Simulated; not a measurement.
# KMgH3 (Pm-3m): how G0W0 depends on its starting point

One-shot GW is not self-consistent; how far does the start matter for KMgH3 (Pm-3m)?

Program: an electronic-structure code. Level of theory: G0W0 on several functionals, plane waves, PAW. Results are calculated unless marked as measured.

In doubt: masses and optical values from hybrid runs of this build are listed as unsure (step 4), which bears on the screening that GW takes from such a start.

## (1) Set-up

Symmetry: Pm-3m, No. 221, cubic system. Conventional cell: a = 4.025 Å, b = 4.025 Å, c = 4.025 Å, α = 90.00°, β = 90.00°, γ = 90.00°. Nearest to K lie 12 H at 2.85 Å. Nearest to Mg lie 6 H at 2.01 Å. Nearest to H lie 2 Mg at 2.01 Å and 8 H at 2.85 Å and 4 K at 2.85 Å. Farther neighbours are not listed.

The cell and positions come from the Crystallography Open Database and are kept as given unless a step says otherwise. The default PAW set here is soft_2. Its files were made with PBE.

## (2) G0W0 on PBE

Now the one-shot GW correction: screening in the RPA, then the self-energy of the levels asked for.

This step: G0W0 on PBE, plane waves, PAW.

input.yaml reads:

```yaml
crystal:
  lattice:
    - [4.025, 0.0, 0.0]
    - [0.0, 4.025, 0.0]
    - [0.0, 0.0, 4.025]
  atoms:
    - { symbol: K, position: [0.0, 0.0, 0.0] }
    - { symbol: Mg, position: [0.5, 0.5, 0.5] }
    - { symbol: H, position: [0.0, 0.5, 0.5] }
    - { symbol: H, position: [0.5, 0.0, 0.5] }
    - { symbol: H, position: [0.5, 0.5, 0.0] }
kpoints:
  mp_grid: { grid: [4, 4, 4] }
hamiltonian:
  xc: pbe
scf:
  occupations: { method: fixed }
gw:
  n_empty_bands: 418
  ecut_chi: 200.0
  qp_bands: [v2, c2]
  qp_kpoints: band_edges
  screening: { model: contour_deformation }
```

The run is started by

```sh
> dft run input.yaml --threads 3 --pin off --max-ram 64512MiB --backend cuda --events-out ev --progress --plain --runs-dir out --devices 1 --max-vram 24GiB  # rebuilt from the run's record
```

Numbers of over 12 decimals in the logs are rounded to 6 here.

What it wrote:

```text
GPUs: using 1 of 1 available (devices: 1).
Engine: dft, x86_64-unknown-linux-gnu
Pseudopotentials: kind: paw
Pseudopotential: K, paw, valence charge 9, recommended cutoff 420 eV (normal), K.paw
Pseudopotential: Mg, paw, valence charge 10, recommended cutoff 420 eV (normal), Mg.paw
Pseudopotential: H, paw, valence charge 1, recommended cutoff 420 eV (normal), H.paw
Functional definition: PBE
  parameter kappa = 0.804
  parameter beta = 0.066725
  exchange = pbe_x(kappa = kappa, mu = beta*pi^2/3)
  correlation = pbe_c(beta = beta)
device memory: the entry about to start is reckoned to put 0.5 GiB on a device that reports 74.3 GiB free (of which the cap on the GPU budget leaves the run 24.0 GiB)
GPU FFT provider: cuFFT
GPU libraries: cuBLAS 13.8.2, cuFFT 12.4.0, cuSOLVER 12.3.4
Crystal: 5 atoms, lattice volume = 65.208 Å³
Basis set: ecut = 420 eV, 1309 PW (Γ)
Bands: 16, of which v1, the nominal top of the filled ones, is band 11 counted from 1 (10 counted from 0)
Symmetry: 48 space group operations
Space group: Pm-3m (ITA 221), of the structure as read, at distance tolerance 4.0e-5 Å
k-points: 10 of 64
Non-local potential: K, projectors of the file, l = 0: 3, l = 1: 2, l = 2: 2
Non-local potential: Mg, projectors of the file, l = 0: 3, l = 1: 2, l = 2: 1
Non-local potential: H, projectors of the file, l = 0: 2, l = 1: 1
PAW form: soft (Blöchl's): semilocal exchange-correlation on the pseudo side does not see the compensation charge
PAW one-centre angular grid: K, 110 points (default); XC on 64 Gauss nodes
PAW one-centre angular grid: Mg, 110 points (default); XC on 64 Gauss nodes
PAW one-centre angular grid: H, 110 points (default); XC on 64 Gauss nodes
Initial density: superposition of atomic densities (neutral atoms: chi_scale 0, normalization atom), corrected by the library's trained network
Initial wavefunctions: pseudopotential atomic-orbital guess
GPU buffer pool allocated for 19683 grid points (all kernels)
GPU transforms: local potential and band sums: pruned to the plane-wave sphere, on 27×27×27
Functional: x = pbe(κ = 0.804, μ = 0.219515), c = pbe(β = 0.066725)
SCF iter   1: F=—  HF=-3510.504026 eV  |F-HF|=—  |Δ(HF+E_count)|=         —  Δρ=4.27e-4  dr2=5.60e-5  ethr=1.77e-3  ⟨swp⟩=4.0  Hψ=743  notcnv=0  defer=22
preconditioner: auto → Resta (q_TF=auto, 2.276 Å⁻¹)  ε∞=2.3  [insulator: Δε(μ)=2.445 eV  Ē_g=13.716 eV  n_scr=18 (ndim 8)  ℏωp=15.9 eV  f_vac=0.000  ε∞_Penn≈2.3]
SCF iter   2: F=—  HF=-3510.503253 eV  |F-HF|=—  |Δ(HF+E_count)|=   7.74e-4  Δρ=2.18e-4  dr2=1.80e-5  ethr=2.55e-7  ⟨swp⟩=3.0  Hψ=431  notcnv=0  defer=26
SCF iter   3: F=—  HF=-3510.503280 eV  |F-HF|=—  |Δ(HF+E_count)|=   2.72e-5  Δρ=1.18e-4  dr2=5.51e-6  ethr=8.18e-8  ⟨swp⟩=2.1  Hψ=261  notcnv=0  defer=26
SCF iter   4: F=—  HF=-3510.503301 eV  |F-HF|=—  |Δ(HF+E_count)|=   2.15e-5  Δρ=3.07e-5  dr2=3.27e-7  ethr=2.50e-8  ⟨swp⟩=2.0  Hψ=260  notcnv=0  defer=30
iter 5 did not close the SCF: its close was put off for the readings that it lacked (scf_convergence_deferred on its scf_iter line)
SCF iter   5: F=-3510.503301 eV  HF=-3510.503301 eV  |F-HF|=2.93e-10  |Δ(HF+E_count)|=   8.69e-8  Δρ=2.48e-6  dr2=2.44e-9  ethr=1.49e-9  ⟨swp⟩=2.0  Hψ=234  notcnv=0  defer=30
SCF iter   6: F=-3510.503301 eV  HF=-3510.503301 eV  |F-HF|=2.27e-12  |Δ(HF+E_count)|=  9.95e-10  Δρ=3.17e-7  dr2=3.62e-11  ethr=1.11e-11  ⟨swp⟩=5.8  Hψ=876  notcnv=0
SCF 1 converged in 6 iterations: F = -3510.503301 eV  dr2 = 3.62e-11
  greatest PAW one-centre occupation: 1.000 electrons in one spin orbital (limit 2), on the Mg atom at site 1 (counted from 0), in its partial waves of l = 0
device memory: the entry about to start is reckoned to put 0.6 GiB on a device that reports 74.2 GiB free (of which the cap on the GPU budget leaves the run 24.0 GiB)
NSCF: frozen V_eff on 10 k-points, pencils in batches of 32, up to order 64
the band table was solved once the SCF had ended and its energy, with any forces and stress, was formed, with the checks that follow a solve (837 applications of the Hamiltonian). They found nothing against the state; the energy, forces and stress were not computed again (output.eigenvalues in the input reference)
device memory: the entry about to start is reckoned to put 4.2 GiB on a device that reports 74.3 GiB free (of which the cap on the GPU budget leaves the run 24.0 GiB)
NSCF: frozen V_eff on 10 k-points
G₀W₀ screening: q 1/10
[... further progress lines ...]
SCF converged after 6 iterations
Free energy (F): -3510.503301 eV
Harris-Foulkes:  -3510.503301 eV  (|F-HF|=2.27e-12)
Internal energy: -3510.503301 eV  (E = F + TS)
E sigma→0 (E₀):  -3510.503301 eV
Fermi energy:    3.038715 eV
--- Per-component energies (eV) ---
  E_band       = -473.158457
  E_kinetic    = 371.497441
  E_local      = -2263.131340  (includes V_loc(G=0)·N_el)
  E_nonlocal   = 111.940435
  E_hartree    = 801.755708
  E_xc         = -192.023565
  E_vxc        = -238.311303  (∫ρ·V_xc dr)
  E_paw        = -1075.662238  (= ΣΔE_a)
  E_vpaw       = -58.661958  (= ΣTr[D̂ρ^β])
  E_aug_tail   = -0.003363  (compensation charges beyond the density's cutoff)
  E_ewald      = -1264.876380
  E_smearing   = -0.000000  (= −TS)
  E_closure    = -0.000000  (closes the sum)
  Σ components = -3510.503301   (vs F -3510.503301, Δ=0.00e0)
--- Band table (eV; the first three rows and the last of 10) ---
  k-point 0: bands = [... 7 lower, -9.3418, -2.3816, 2.5985, 2.5985, 8.9036, 8.9036, 8.9036, 11.2060, ... 1 higher]
  k-point 1: bands = [... 7 lower, -9.3317, -1.8138, 1.7102, 2.8024, 8.6970, 8.6970, 9.3392, 9.9632, ... 1 higher]
  k-point 2: bands = [... 7 lower, -9.3216, -0.7404, 0.3304, 3.0387, 8.4795, 8.4795, 9.0071, 10.6329, ... 1 higher]
  k-point 9: bands = [... 7 lower, -9.4759, 0.9876, 0.9876, 0.9876, 5.4894, 8.7928, 8.7928, 8.7928, ... 1 higher]
--- G₀W₀: contour deformation, 7 samples at zero and on the imaginary axis and 1 off it, 64 q-points, 418 empty bands' worth ---
  eigenvalues of the whole cell's RPA ε∞ on this k-mesh (on a slab, of 1 + 4πα/V) = 3.2705, 3.2705, 3.2705; static W/v taken at q = 0 is 0.305765
  bands read: the sum over 429 bands ends inside a degenerate multiplet in 3 slots, whose members it reads at an even weight; the widest, k=9: bands 428 to 430 (counted from 1) at 2/3 each
  gw.qp_kpoints: band_edges: 7 of 10 stored k-points solved, in 1 pass; an edge of the gap read off the rows below is read off those points alone
    valence top: of the k-points left out ik 4 came nearest to being solved in a further pass, in band 11 (counted from 1, as in the quasiparticle table): it holds the edge there only if its correction is more favourable than any solved in that band by at least 0.845 eV; those differ by 0.069 eV
    conduction bottom: of the k-points left out ik 7 came nearest to being solved in a further pass, in band 12 (counted from 1, as in the quasiparticle table): it holds the edge there only if its correction is more favourable than any solved in that band by at least 1.811 eV; those differ by 0.304 eV
    ik  band        ε_KS         Σx   Σc(E_QP)       V_xc       Z   E_QP_lin       E_QP  E_QP is
     0    10      2.5985   -14.3703     1.9438   -10.9161  0.7681     1.0515     1.0881  root
     0    11      2.5985   -14.3703     1.9438   -10.9161  0.7681     1.0515     1.0881  root
     0    12      8.9036    -4.7368    -3.9080    -9.3044  0.8015     9.5697     9.5632  root
     0    13      8.9036    -4.7368    -3.9080    -9.3044  0.8015     9.5697     9.5632  root
     1    10      1.7102   -14.6002     2.2225   -10.8506  0.7603     0.1394     0.1830  root
     1    11      2.8024   -14.4818     1.8857   -11.0865  0.7694     1.2578     1.2927  root
     1    12      8.6970    -4.7009    -3.9604    -9.4499  0.8043     9.4945     9.4856  root
     1    13      8.6970    -4.7009    -3.9604    -9.4499  0.8043     9.4945     9.4856  root
     2    10      0.3304   -14.5478     2.7246   -10.2830  0.7414    -1.2705    -1.2099  root
     2    11      3.0387   -14.6877     1.8495   -11.3200  0.7700     1.4867     1.5206  root
     2    12      8.4795    -4.6414    -3.9776    -9.5001  0.8074     9.3714     9.3606  root
     2    13      8.4795    -4.6414    -3.9776    -9.5001  0.8074     9.3714     9.3606  root
     5    10      1.1421   -15.3767     2.5364   -11.2612  0.7523    -0.4890    -0.4371  root
     5    11      1.1421   -15.3767     2.5364   -11.2612  0.7523    -0.4890    -0.4371  root
     5    12      6.7453    -3.9094    -3.6391    -8.1252  0.8232     7.3258     7.3221  root
     5    13      9.2956    -5.9338    -4.1158   -10.7476  0.7813    10.0024     9.9936  root
     6    10      1.7631   -14.7623     2.2447   -10.9765  0.7600     0.1783     0.2220  root
     6    11      1.7631   -14.7623     2.2447   -10.9765  0.7600     0.1783     0.2220  root
     6    12      6.8795    -4.7806    -3.6331    -9.0477  0.8156     7.5180     7.5134  root
     6    13      9.4083    -4.2408    -4.1385    -9.2647  0.8054    10.3059    10.2936  root
     8    10      1.0660   -15.1070     2.5475   -10.9879  0.7509    -0.5583    -0.5056  root
     8    11      1.0660   -15.1070     2.5475   -10.9879  0.7509    -0.5583    -0.5056  root
     8    12      6.8944    -5.7848    -3.6182   -10.0271  0.8051     7.5230     7.5185  root
     8    13      7.5867    -4.1099    -3.7533    -8.4515  0.8175     8.1792     8.1750  root
     9    10      0.9876   -14.8320     2.5586   -10.7100  0.7495    -0.6292    -0.5758  root
     9    11      0.9876   -14.8320     2.5586   -10.7100  0.7495    -0.6292    -0.5758  root
     9    12      5.4894    -5.6909    -3.4069    -9.7107  0.8142     6.1061     6.1024  root
     9    13      8.7928    -4.2929    -3.8876    -8.7331  0.8067     9.3498     9.3454  root
```

Run time: 7.5 s. Hardware: 1 × NVIDIA H100 80GB HBM3 (shared by 3 runs) with 3 threads of AMD EPYC 7R13 (Zen 3), shared host; peak memory 1.4 GiB; 12 s of CPU time.

This step gave:

| Property | Result |
| --- | --- |
| bands summed | 429 |
| RPA ε∞ on this mesh (eigenvalues) | 3.270, 3.270, 3.270 |
| plane waves in the screening matrix | 437 |
| q-points in the mesh | 64 |
| G0W0 gap on the mesh | 4.582 eV |
| k of the valence top | 0, 0, -0.5 |
| k of the conduction bottom | -0.5, -0.5, -0.5 |
| starting gap on the mesh | 2.451 eV |
| Z at the valence top | 0.7700 |
| Z at the conduction bottom | 0.8142 |
| least direct G0W0 gap on the computed points | 6.678 eV |

The gap on the mesh goes from 2.45 eV to 4.58 eV, a correction of +2.13 eV. Between the two edge states, bare exchange in place of the xc potential would open the gap by 7.39 eV, and correlation takes back 5.26 eV.

## (3) G0W0 on r2SCAN

One-shot GW remembers its start. Another functional's orbitals and levels show by how much.

This step: G0W0 on r2SCAN, plane waves, PAW.

input.yaml: that of step 2 with these lines changed.

```diff
@@ -14,3 +14,3 @@
 hamiltonian:
-  xc: pbe
+  xc: r2scan
 scf:
```

What it wrote:

```text
GPUs: using 1 of 1 available (devices: 1).
[...]
GPU FFT provider: cuFFT
GPU libraries: cuBLAS 13.8.2, cuFFT 12.4.0, cuSOLVER 12.3.4
Crystal: 5 atoms, lattice volume = 65.208 Å³
Basis set: ecut = 500 eV, 1647 PW (Γ), exchange–correlation on 120×120×120 points (64 copies of the dense FFT grid, shifted against one another)
Bands: 16, of which v1, the nominal top of the filled ones, is band 11 counted from 1 (10 counted from 0)
[... 1 set-up line as in the run before ...]
[...]
k-points: 10 of 64
[...]
GPU buffer pool allocated for 27000 grid points (all kernels)
[...]
SCF iter   1: F=—  HF=-3518.477783 eV  |F-HF|=—  |Δ(HF+E_count)|=         —  Δρ=5.43e-3  dr2=9.07e-3  dr2_τ=4.49e-3  ethr=1.77e-3  ⟨swp⟩=4.0  Hψ=814  notcnv=0  defer=22
[...]
SCF iter   6: F=-3518.514678 eV  HF=-3518.514678 eV  |F-HF|=7.03e-9  |Δ(HF+E_count)|=   1.10e-7  Δρ=7.33e-6  dr2=3.15e-8  dr2_τ=9.22e-10  ethr=4.55e-10  ⟨swp⟩=7.8  Hψ=865  notcnv=0
SCF 1 converged in 6 iterations: F = -3518.514678 eV  dr2 = 3.15e-8
[...]
NSCF: frozen V_eff on 10 k-points, pencils in batches of 32, up to order 64
[...]
NSCF: frozen V_eff on 10 k-points
G₀W₀ screening: q 1/10
[... further progress lines ...]
SCF converged after 6 iterations
Free energy (F): -3518.514678 eV
[...]
Internal energy: -3518.514678 eV  (E = F + TS)
E sigma→0 (E₀):  -3518.514678 eV
Fermi energy:    2.729329 eV
[...]
--- Band table (eV; the first three rows and the last of 10) ---
  k-point 0: bands = [... 7 lower, -10.0064, -2.7188, 2.3017, 2.3017, 9.2202, 9.2202, 9.2202, 11.5689, ... 1 higher]
  k-point 1: bands = [... 7 lower, -9.9965, -2.1408, 1.4210, 2.5011, 9.0178, 9.0178, 9.7080, 10.2600, ... 1 higher]
  k-point 2: bands = [... 7 lower, -9.9865, -1.0509, 0.0396, 2.7293, 8.8001, 8.8001, 9.2720, 11.0495, ... 1 higher]
  k-point 9: bands = [... 7 lower, -10.1377, 0.6720, 0.6720, 0.6720, 5.8397, 9.0585, 9.0585, 9.0585, ... 1 higher]
[...]
0    10      2.3017   -14.5425     1.8212   -11.3258  0.7859     0.8801     0.9063  root
     0    11      2.3017   -14.5425     1.8212   -11.3258  0.7859     0.8801     0.9063  root
     0    12      9.2202    -4.5954    -3.7180    -8.9132  0.8180     9.8243     9.8199  root
     0    13      9.2202    -4.5954    -3.7180    -8.9132  0.8180     9.8243     9.8199  root
     1    10      1.4210   -14.7414     2.0731   -11.2364  0.7789    -0.0425    -0.0108  root
     1    11      2.5011   -14.6543     1.7709   -11.4954  0.7870     1.0882     1.1131  root
     1    12      9.0178    -4.5921    -3.7649    -9.0790  0.8202     9.7461     9.7398  root
     1    13      9.0178    -4.5921    -3.7649    -9.0790  0.8202     9.7461     9.7398  root
[...]
9    10      0.6720   -14.9580     2.3742   -11.1181  0.7691    -0.8318    -0.7936  root
     9    11      0.6720   -14.9580     2.3742   -11.1181  0.7691    -0.8318    -0.7936  root
     9    12      5.8397    -5.4158    -3.2880    -9.2257  0.8290     6.3640     6.3616  root
     9    13      9.0585    -4.1788    -3.6997    -8.3899  0.8227     9.5731     9.5699  root
```

It took 11 s on 1 × NVIDIA H100 80GB HBM3 (shared by 3 runs) with 3 threads; peak memory 1.5 GiB; 17 s of CPU time.

Numbers from this step:

- bands summed: 429
- RPA ε∞ on this mesh (eigenvalues): 2.949, 2.949, 2.949
- plane waves in the screening matrix: 437
- q-points in the mesh: 64
- G0W0 gap on the mesh: 5.019 eV
- k of the valence top: 0, 0, -0.5
- k of the conduction bottom: -0.5, -0.5, -0.5
- starting gap on the mesh: 3.110 eV
- Z at the valence top: 0.7876
- Z at the conduction bottom: 0.8290
- least direct G0W0 gap on the computed points: 7.155 eV

Against the run with 4×4×4 mesh, 418 empty bands, screening to 200 eV on PBE, the gap moves by +0.44 eV, while the start moved by +0.66 eV.

## (4) G0W0 on HSE06

This step: G0W0 on HSE06, plane waves, PAW.

input.yaml: that of step 3 with these lines changed.

```diff
@@ -14,3 +14,3 @@
 hamiltonian:
-  xc: r2scan
+  xc: hse06
 scf:
```

What it wrote:

```text
GPUs: using 1 of 1 available (devices: 1).
[...]
davidson cushion auto → on  (no smearing: the cushion is to keep the highest requested band from converging to the state above it; pin scf.eigensolver.cushion to override)
[...]
GPU FFT provider: cuFFT
GPU libraries: cuBLAS 13.8.2, cuFFT 12.4.0, cuSOLVER 12.3.4
Crystal: 5 atoms, lattice volume = 65.208 Å³
Basis set: ecut = 420 eV, 1309 PW (Γ)
[...]
1    12      9.1586    -4.5180    -3.6770    -8.7958  0.8308     9.7631     9.7594  root
     1    13      9.1586    -4.5180    -3.6770    -8.7958  0.8308     9.7631     9.7594  root
[...]
9    10      0.1041   -14.8677     2.1497   -11.5741  0.7844    -1.0591    -1.0398  root
     9    11      0.1041   -14.8677     2.1497   -11.5741  0.7844    -1.0591    -1.0398  root
     9    12      5.8189    -5.4584    -3.2500    -9.2527  0.8392     6.3654     6.3632  root
     9    13      9.1630    -4.1740    -3.6287    -8.2498  0.8333     9.6121     9.6101  root
[key lines of the parts left out:]
Free energy (F): -3511.903043 eV
Fermi energy:    2.352412 eV
```

Run time: 18 s. Hardware: 1 × NVIDIA H100 80GB HBM3 (shared by 3 runs) with 3 threads; peak memory 1.5 GiB.

This step gave:

| Quantity | Value |
| --- | --- |
| bands summed | 429 |
| RPA ε∞ on this mesh (eigenvalues) | 2.824, 2.824, 2.824 |
| plane waves in the screening matrix | 437 |
| G0W0 gap on the mesh | 5.206 eV |
| k of the valence top | 0, 0, -0.5 |
| k of the conduction bottom | -0.5, -0.5, -0.5 |
| starting gap on the mesh | 3.467 eV |
| least direct G0W0 gap on the computed points | 7.403 eV |

Against the run with 4×4×4 mesh, 418 empty bands, screening to 200 eV on r2SCAN, the gap moves by +0.19 eV, while the start moved by +0.36 eV.

## (5) The starts together

All on the 4×4×4 mesh with 418 empty bands and screening to 200 eV. Times are wall times on 1 × NVIDIA H100 80GB HBM3 (shared by 3 runs) with 3 threads of AMD EPYC 7R13 (Zen 3), shared host, good to a factor of about two.

| start | starting gap (eV) | shift (eV) | G0W0 gap (eV) | RPA ε∞ (harmonic mean) | Z (valence, conduction) | time |
| --- | --- | --- | --- | --- | --- | --- |
| PBE | 2.45 | +2.13 | 4.58 | 3.27 | 0.77, 0.81 | 7.5 s |
| r2SCAN | 3.11 | +1.91 | 5.02 | 2.95 | 0.79, 0.83 | 11 s |
| HSE06 | 3.47 | +1.74 | 5.21 | 2.82 | 0.80, 0.84 | 18 s |

The parts of the quasiparticle energy at the two band edges (eV; QP = start + Σx + Σc − Vxc):

| run | edge | start | Σx | Σc | Vxc | Z | QP |
| --- | --- | --- | --- | --- | --- | --- | --- |
| PBE | valence top | 3.04 | -14.69 | 1.85 | -11.32 | 0.77 | 1.52 |
| PBE | conduction bottom | 5.49 | -5.69 | -3.41 | -9.71 | 0.81 | 6.10 |
| r2SCAN | valence top | 2.73 | -14.85 | 1.74 | -11.72 | 0.79 | 1.34 |
| r2SCAN | conduction bottom | 5.84 | -5.42 | -3.29 | -9.23 | 0.83 | 6.36 |
| HSE06 | valence top | 2.35 | -14.75 | 1.57 | -11.98 | 0.80 | 1.16 |
| HSE06 | conduction bottom | 5.82 | -5.46 | -3.25 | -9.25 | 0.84 | 6.36 |

For a hybrid start, Vxc holds its share of exact exchange.

## (6) What came out

- G0W0@PBE: 4.58 eV (start 2.45 eV)
- G0W0@r2SCAN: 5.02 eV (start 3.11 eV)
- G0W0@HSE06: 5.21 eV (start 3.47 eV)
- known limits: not at the basis limit; coarse k mesh

**Reading.** The starting gaps span 1.02 eV and the G0W0 gaps 0.62 eV. Between PBE and HSE06, 0.62 eV of the 1.02 eV survives, 61 %. HSE06 screens less than PBE (ε∞ 2.82 against 3.27). Of the 0.62 eV by which its G0W0 gap is higher, the correlation part gives +0.43 eV, and exchange with the one-particle terms, which follow the orbitals, +0.19 eV. The smallest correction, +1.74 eV, is on HSE06, the start nearest to reproducing itself. Bands and cutoff are finite, so the gap is not at the basis limit. The miss can reach some tenths of an eV and take either sign; the mesh is an error of its own. The 4×4×4 mesh is coarse for this cell (its supercell is 16 Å along the shortest edge). The RPA ε∞ on it, from the PBE start, is 3.27; such meshes misread the long-range screening, most where the gap is narrow. This is the ideal cubic cell; many perovskites, halides above all, are cubic only on average, and local tilts or off-centring can widen the gap.

[Paths, hosts, dates, memory and timing lines, banners, echoed tables and standing remarks are left out of the program output.]

[Logs are printed without paths, hosts, clocks, repeated set-up lines and the standing remarks that a program may print on its own settings, such as how far it seeks lower states.]

[Runs of the session that timed out or met a known fault of the program may be left out.]

[Cells called generated may have been cut or substituted from an entry of the Crystallography Open Database or the Materials Project.]

[Hosts, paths, dates, database ids (printed as entryN), source tags and the programs' standing remarks are cut or masked in the printed files.]
